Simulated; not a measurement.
## VO2F (Cc): the host for defect calculations

Aim: the runs on the perfect crystal VO2F (Cc) that a defect calculation needs first.

Method: plane-wave PAW DFT, PBEsol; single point of the host's primitive cell on a dense mesh, in the first sound run; inputs show where later runs differ.

## (1) The structure

Symmetry: Cc, No. 9, monoclinic system. Conventional cell: a = 9.155 Å, b = 5.125 Å, c = 5.179 Å, α = 90.00°, β = 124.22°, γ = 90.00°. V has 3 O at 1.61 to 1.85 Å and 2 F at 1.90 to 2.06 Å nearest. Nearest to O lie 1 V at 1.61 Å. Nearest to O lie 2 V at 1.69 to 1.85 Å. F has 2 V at 1.90 to 2.06 Å nearest. Farther neighbours and most contacts between anions are not listed.

## (2) Primitive cell on a dense mesh

A dense mesh gives the host's converged energy, against which the supercell's sampling is tested.

The input, dense/input.yaml:

```yaml
crystal:
  lattice:
    - [4.5774519517, -2.5625221472, -0.0024598725]
    - [4.5774519517, 2.5625221472, -0.0024598725]
    - [-2.91056248, 0.0, 4.283890776]
  atoms:
    - { symbol: V, position: [0.7664526248, 0.2356606739, 0.7961272295] }
    - { symbol: V, position: [0.2356606739, 0.7664526248, 0.2961272295] }
    - { symbol: O, position: [0.4894690209, 0.0994556544, 0.6096391824] }
    - { symbol: O, position: [-0.0097287596, 1.0311352908, 0.5588325758] }
    - { symbol: O, position: [0.0994556544, 0.4894690209, 0.1096391824] }
    - { symbol: O, position: [1.0311352908, -0.0097287596, 0.0588325758] }
    - { symbol: F, position: [0.543531767, 0.6015927377, 0.6717530223] }
    - { symbol: F, position: [0.6015927377, 0.543531767, 0.1717530223] }
basis:
  ecutwfc: 420
  xc_grid: 2
hamiltonian:
  xc: pbesol
kpoints:
  mp_grid: { grid: [7, 7, 7] }
scf:
  occupations: { method: fermi_dirac, width: 0.01 }
  max_iter: 80
```

Started as:

```console
dft run input.yaml --threads 4 --pin off --max-ram 7536MiB --backend cpu --events-out ev --progress --plain --runs-dir out
```

Numbers of over 12 decimals in the logs are rounded to 6 here.

What it wrote:

```text
Engine: dft, aarch64-unknown-linux-gnu
Pseudopotentials: kind: paw
Pseudopotential: V, paw, valence charge 13, recommended cutoff 420 eV (normal), V.paw
Pseudopotential: O, paw, valence charge 6, recommended cutoff 420 eV (normal), O.paw
Pseudopotential: F, paw, valence charge 7, recommended cutoff 420 eV (normal), F.paw
Functional definition: PBEsol
  exchange = pbesol_x
  correlation = pbesol_c
Crystal: 8 atoms, lattice volume = 100.462 Å³
Basis set: ecut = 420 eV, 1961 PW (Γ), exchange–correlation on 72×72×72 points (8 copies of the dense FFT grid, shifted against one another)
Bands: 40, of which v1, the nominal top of the filled ones, is band 32 counted from 1 (31 counted from 0)
Symmetry: 2 space group operations
Space group: Cc (ITA 9), of the structure as read, at distance tolerance 4.6e-5 Å
k-points: 100 of 343 (time reversal used)
Non-local potential: V, projectors of the file, l = 0: 3, l = 1: 2, l = 2: 3, l = 3: 1
Non-local potential: O, projectors of the file, l = 0: 2, l = 1: 2, l = 2: 1
Non-local potential: F, projectors of the file, l = 0: 2, l = 1: 2, l = 2: 1
PAW form: soft (Blöchl's): semilocal exchange-correlation on the pseudo side does not see the compensation charge
PAW frozen core: V, regenerated for the run's functional, and the local potential with it (the file was generated under x = pbe(κ = 0.804, μ = 0.219515), c = pbe(β = 0.066725))
PAW frozen core: O, regenerated for the run's functional, and the local potential with it (the file was generated under x = pbe(κ = 0.804, μ = 0.219515), c = pbe(β = 0.066725))
PAW frozen core: F, regenerated for the run's functional, and the local potential with it (the file was generated under x = pbe(κ = 0.804, μ = 0.219515), c = pbe(β = 0.066725))
PAW one-centre angular grid: V, 590 points (default); XC on 64 Gauss nodes
PAW one-centre angular grid: O, 110 points (default); XC on 64 Gauss nodes
PAW one-centre angular grid: F, 110 points (default); XC on 64 Gauss nodes
Initial density: superposition of atomic densities (neutral atoms: chi_scale 0, normalization atom), corrected by the library's trained network
Initial wavefunctions: pseudopotential atomic-orbital guess
Functional: x = pbesol(κ = 0.804, μ = 0.123457), c = pbesol(β = 0.046)
SCF iter   1: F=—  HF=-9618.838813 eV  |F-HF|=—  |Δ(HF+E_count)|=         —  Δρ=1.94e-2  dr2=3.12e-1  ethr=1.77e-3  ⟨swp⟩=6.1  Hψ=14597  notcnv=0
preconditioner: auto → Resta (q_TF=auto, 2.531 Å⁻¹)  ε∞=7.4  [insulator: Δε(μ)=1.391 eV  Ē_g=10.144 eV  σ=0.010 eV  W_gap=1.00  n_scr=26 (ndim 8)  ℏωp=25.7 eV  f_vac=0.194  D(μ)=0.00/eV (n_scr^D=0)  ε∞_Penn≈7.4]
SCF iter   2: F=—  HF=-9618.820228 eV  |F-HF|=—  |Δ(HF+E_count)|=   1.86e-2  Δρ=1.76e-2  dr2=3.08e-1  ethr=4.88e-4  ⟨swp⟩=2.0  Hψ=7255  notcnv=0  defer=132
SCF iter   3: F=—  HF=-9618.782681 eV  |F-HF|=—  |Δ(HF+E_count)|=   3.75e-2  Δρ=3.99e-3  dr2=1.21e-2  ethr=4.81e-4  ⟨swp⟩=2.0  Hψ=6304  notcnv=0  defer=132
SCF iter   4: F=—  HF=-9618.780841 eV  |F-HF|=—  |Δ(HF+E_count)|=   1.84e-3  Δρ=1.29e-3  dr2=1.67e-3  ethr=1.90e-5  ⟨swp⟩=2.1  Hψ=6383  notcnv=0  defer=32
automatic band count: iteration 4 solves 39 bands in place of 40: the levels show a gap, and the empty bands left out lie too high to hold charge; the band table lists the bands solved (type scf.n_extra_bands for more)
SCF iter   5: F=—  HF=-9618.780783 eV  |F-HF|=—  |Δ(HF+E_count)|=   5.83e-5  Δρ=6.54e-4  dr2=3.09e-4  ethr=2.61e-6  ⟨swp⟩=2.5  Hψ=6681  notcnv=0  defer=32
SCF iter   6: F=—  HF=-9618.780825 eV  |F-HF|=—  |Δ(HF+E_count)|=   4.25e-5  Δρ=3.06e-4  dr2=1.15e-4  ethr=4.83e-7  ⟨swp⟩=2.0  Hψ=6100  notcnv=0  defer=32
SCF iter   7: F=—  HF=-9618.780831 eV  |F-HF|=—  |Δ(HF+E_count)|=   5.52e-6  Δρ=9.87e-5  dr2=1.18e-5  ethr=1.80e-7  ⟨swp⟩=2.1  Hψ=5357  notcnv=0  defer=32
SCF iter   8: F=—  HF=-9618.780833 eV  |F-HF|=—  |Δ(HF+E_count)|=   2.51e-6  Δρ=3.07e-5  dr2=8.93e-7  ethr=1.84e-8  ⟨swp⟩=2.0  Hψ=5817  notcnv=0  defer=32
SCF iter   9: F=—  HF=-9618.780834 eV  |F-HF|=—  |Δ(HF+E_count)|=   7.02e-7  Δρ=2.06e-5  dr2=4.66e-7  ethr=1.40e-9  ⟨swp⟩=2.0  Hψ=7066  notcnv=0  defer=32
SCF iter  10: F=-9618.780834 eV  HF=-9618.780834 eV  |F-HF|=9.50e-10  |Δ(HF+E_count)|=   1.96e-8  Δρ=3.53e-6  dr2=1.32e-8  ethr=1.57e-10  ⟨swp⟩=1.7  Hψ=8808  notcnv=0
SCF 1 converged in 10 iterations: F = -9618.780834 eV  dr2 = 1.32e-8
  greatest PAW one-centre occupation: 1.000 electrons in one spin orbital (limit 2), on the V atom at site 1 (counted from 0), in its partial waves of l = 0
SCF converged after 10 iterations
Free energy (F): -9618.780834 eV
Harris-Foulkes:  -9618.780834 eV  (|F-HF|=9.50e-10)
Internal energy: -9618.780834 eV  (E = F + TS)
E sigma→0 (E₀):  -9618.780834 eV
Fermi energy:    4.508327 eV
--- Per-component energies (eV) ---
  E_band       = -798.002371
  E_kinetic    = 1776.189504
  E_local      = -6300.660042  (includes V_loc(G=0)·N_el)
  E_nonlocal   = 240.487341
  E_hartree    = 2521.313230
  E_xc         = -703.341935
  E_vxc        = -900.592751  (∫ρ·V_xc dr)
  E_paw        = -3161.114794  (= ΣΔE_a)
  E_vpaw       = -656.071672  (= ΣTr[D̂ρ^β])
  E_aug_tail   = 0.014266  (compensation charges beyond the density's cutoff)
  E_ewald      = -3992.193798
  E_core_change = 0.525395  (= ΣΔE_core)
  E_smearing   = -0.000000  (= −TS)
  E_closure    = 0.000000  (closes the sum)
  Σ components = -9618.780834   (vs F -9618.780834, Δ=0.00e0)
```

Run time: 22 s. Hardware: 4 threads of Arm Neoverse N1, shared host; peak memory 0.55 GiB; 77 s of CPU time.

In the SCF lines HF is the Harris–Foulkes energy and dr2 the Hartree energy of the density residual, in eV; the loop may stop once dr2 is under the threshold and the program's other checks hold. Hψ counts applications of the Hamiltonian.

## (3) Self-consistent run

This step: plane-wave PAW DFT, PBEsol; single point of the defect-free supercell, a test of its k-points.

System of this step: VO2F (Cc). The cell holds 64 atoms: 16 V, 32 O and 16 F. Cell: a = 10.492 Å, b = 10.492 Å, c = 10.358 Å, α = 119.4°, β = 119.4°, γ = 58.5°.

The input, pristine.sampling/input.yaml:

```yaml
crystal:
  lattice:
    - [9.1549039035, -5.1250442944, -0.004919745]
    - [9.1549039035, 5.1250442944, -0.004919745]
    - [-5.82112496, 0.0, 8.567781552]
  atoms:
    - { symbol: V, position: [0.3832263124, 0.117830337, 0.3980636148] }
    - { symbol: V, position: [0.117830337, 0.3832263124, 0.1480636148] }
    - { symbol: O, position: [0.2447345104, 0.0497278272, 0.3048195912] }
    - { symbol: O, position: [-0.0048643798, 0.5155676454, 0.2794162879] }
    - { symbol: O, position: [0.0497278272, 0.2447345104, 0.0548195912] }
    - { symbol: O, position: [0.5155676454, -0.0048643798, 0.0294162879] }
    - { symbol: F, position: [0.2717658835, 0.3007963688, 0.3358765112] }
    - { symbol: F, position: [0.3007963688, 0.2717658835, 0.0858765112] }
    - { symbol: V, position: [0.3832263124, 0.117830337, 0.8980636148] }
    - { symbol: V, position: [0.117830337, 0.3832263124, 0.6480636148] }
    - { symbol: O, position: [0.2447345104, 0.0497278272, 0.8048195912] }
    - { symbol: O, position: [-0.0048643798, 0.5155676454, 0.7794162879] }
    - { symbol: O, position: [0.0497278272, 0.2447345104, 0.5548195912] }
    - { symbol: O, position: [0.5155676454, -0.0048643798, 0.5294162879] }
    - { symbol: F, position: [0.2717658835, 0.3007963688, 0.8358765111] }
    - { symbol: F, position: [0.3007963688, 0.2717658835, 0.5858765111] }
    - { symbol: V, position: [0.3832263124, 0.617830337, 0.3980636148] }
    - { symbol: V, position: [0.117830337, 0.8832263124, 0.1480636148] }
    - { symbol: O, position: [0.2447345104, 0.5497278272, 0.3048195912] }
    - { symbol: O, position: [-0.0048643798, 1.0155676454, 0.2794162879] }
    - { symbol: O, position: [0.0497278272, 0.7447345105, 0.0548195912] }
    - { symbol: O, position: [0.5155676454, 0.4951356202, 0.0294162879] }
    - { symbol: F, position: [0.2717658835, 0.8007963688, 0.3358765112] }
    - { symbol: F, position: [0.3007963688, 0.7717658835, 0.0858765112] }
    - { symbol: V, position: [0.3832263124, 0.617830337, 0.8980636148] }
    - { symbol: V, position: [0.117830337, 0.8832263124, 0.6480636148] }
    - { symbol: O, position: [0.2447345104, 0.5497278272, 0.8048195912] }
    - { symbol: O, position: [-0.0048643798, 1.0155676454, 0.7794162879] }
    - { symbol: O, position: [0.0497278272, 0.7447345105, 0.5548195912] }
    - { symbol: O, position: [0.5155676454, 0.4951356202, 0.5294162879] }
    - { symbol: F, position: [0.2717658835, 0.8007963688, 0.8358765111] }
    - { symbol: F, position: [0.3007963688, 0.7717658835, 0.5858765111] }
    - { symbol: V, position: [0.8832263124, 0.117830337, 0.3980636148] }
    - { symbol: V, position: [0.617830337, 0.3832263124, 0.1480636148] }
    - { symbol: O, position: [0.7447345105, 0.0497278272, 0.3048195912] }
    - { symbol: O, position: [0.4951356202, 0.5155676454, 0.2794162879] }
    - { symbol: O, position: [0.5497278272, 0.2447345104, 0.0548195912] }
    - { symbol: O, position: [1.0155676454, -0.0048643798, 0.0294162879] }
    - { symbol: F, position: [0.7717658835, 0.3007963688, 0.3358765112] }
    - { symbol: F, position: [0.8007963688, 0.2717658835, 0.0858765112] }
    - { symbol: V, position: [0.8832263124, 0.117830337, 0.8980636148] }
    - { symbol: V, position: [0.617830337, 0.3832263124, 0.6480636148] }
    - { symbol: O, position: [0.7447345105, 0.0497278272, 0.8048195912] }
    - { symbol: O, position: [0.4951356202, 0.5155676454, 0.7794162879] }
    - { symbol: O, position: [0.5497278272, 0.2447345104, 0.5548195912] }
    - { symbol: O, position: [1.0155676454, -0.0048643798, 0.5294162879] }
    - { symbol: F, position: [0.7717658835, 0.3007963688, 0.8358765111] }
    - { symbol: F, position: [0.8007963688, 0.2717658835, 0.5858765111] }
    - { symbol: V, position: [0.8832263124, 0.617830337, 0.3980636148] }
    - { symbol: V, position: [0.617830337, 0.8832263124, 0.1480636148] }
    - { symbol: O, position: [0.7447345105, 0.5497278272, 0.3048195912] }
    - { symbol: O, position: [0.4951356202, 1.0155676454, 0.2794162879] }
    - { symbol: O, position: [0.5497278272, 0.7447345105, 0.0548195912] }
    - { symbol: O, position: [1.0155676454, 0.4951356202, 0.0294162879] }
    - { symbol: F, position: [0.7717658835, 0.8007963688, 0.3358765112] }
    - { symbol: F, position: [0.8007963688, 0.7717658835, 0.0858765112] }
    - { symbol: V, position: [0.8832263124, 0.617830337, 0.8980636148] }
    - { symbol: V, position: [0.617830337, 0.8832263124, 0.6480636148] }
    - { symbol: O, position: [0.7447345105, 0.5497278272, 0.8048195912] }
    - { symbol: O, position: [0.4951356202, 1.0155676454, 0.7794162879] }
    - { symbol: O, position: [0.5497278272, 0.7447345105, 0.5548195912] }
    - { symbol: O, position: [1.0155676454, 0.4951356202, 0.5294162879] }
    - { symbol: F, position: [0.7717658835, 0.8007963688, 0.8358765111] }
    - { symbol: F, position: [0.8007963688, 0.7717658835, 0.5858765111] }
basis:
  ecutwfc: 420
  xc_grid: 2
hamiltonian:
  xc: pbesol
kpoints:
  mp_grid: { grid: [1, 1, 1], shift: [0.25, 0.25, 0.25] }
scf:
  occupations: { method: fermi_dirac, width: 0.01 }
  max_iter: 80
```

What it wrote:

```text
[...]
Crystal: 64 atoms, lattice volume = 803.695 Å³
Basis set: ecut = 420 eV, 15709 PW (Γ), exchange–correlation on 144×144×144 points (8 copies of the dense FFT grid, shifted against one another)
Bands: 320, of which v1, the nominal top of the filled ones, is band 256 counted from 1 (255 counted from 0)
Symmetry: 16 space group operations
[...]
k-points: 1
[...]
SCF iter   1: F=—  HF=-76950.769254 eV  |F-HF|=—  |Δ(HF+E_count)|=         —  Δρ=1.98e-2  dr2=2.62e0  ethr=1.77e-3  ⟨swp⟩=7.0  Hψ=1080  notcnv=0  defer=29
[...]
SCF iter  10: F=-76950.290626 eV  HF=-76950.290626 eV  |F-HF|=1.16e-8  |Δ(HF+E_count)|=   2.39e-7  Δρ=2.02e-6  dr2=3.47e-8  ethr=1.57e-10  ⟨swp⟩=2.0  Hψ=557  notcnv=0
SCF 1 converged in 10 iterations: F = -76950.290626 eV  dr2 = 3.47e-8
[...]
SCF converged after 10 iterations
Free energy (F): -76950.290626 eV
[...]
Internal energy: -76950.290626 eV  (E = F + TS)
E sigma→0 (E₀):  -76950.290626 eV
Fermi energy:    4.489760 eV
[...]
```

Elapsed: 31 s, on 4 threads; peak memory 1.5 GiB.

This step gave:

```
energy over dense mesh : -6.87e-4 eV/atom
```

(Continued in part 2 of 2.)

[Logs are printed without paths, hosts, clocks, repeated set-up lines and the standing remarks that a program may print on its own settings, such as how far it seeks lower states.]

[Hosts, paths, dates, database ids (printed as entryN), source tags and the programs' standing remarks are cut or masked in the printed files.]

[Runs of the host that timed out are not shown.]

[For some hosts the program warned that the k-mesh of the response run may be too coarse for force constants and the static dielectric constant; such warnings are not always shown.]
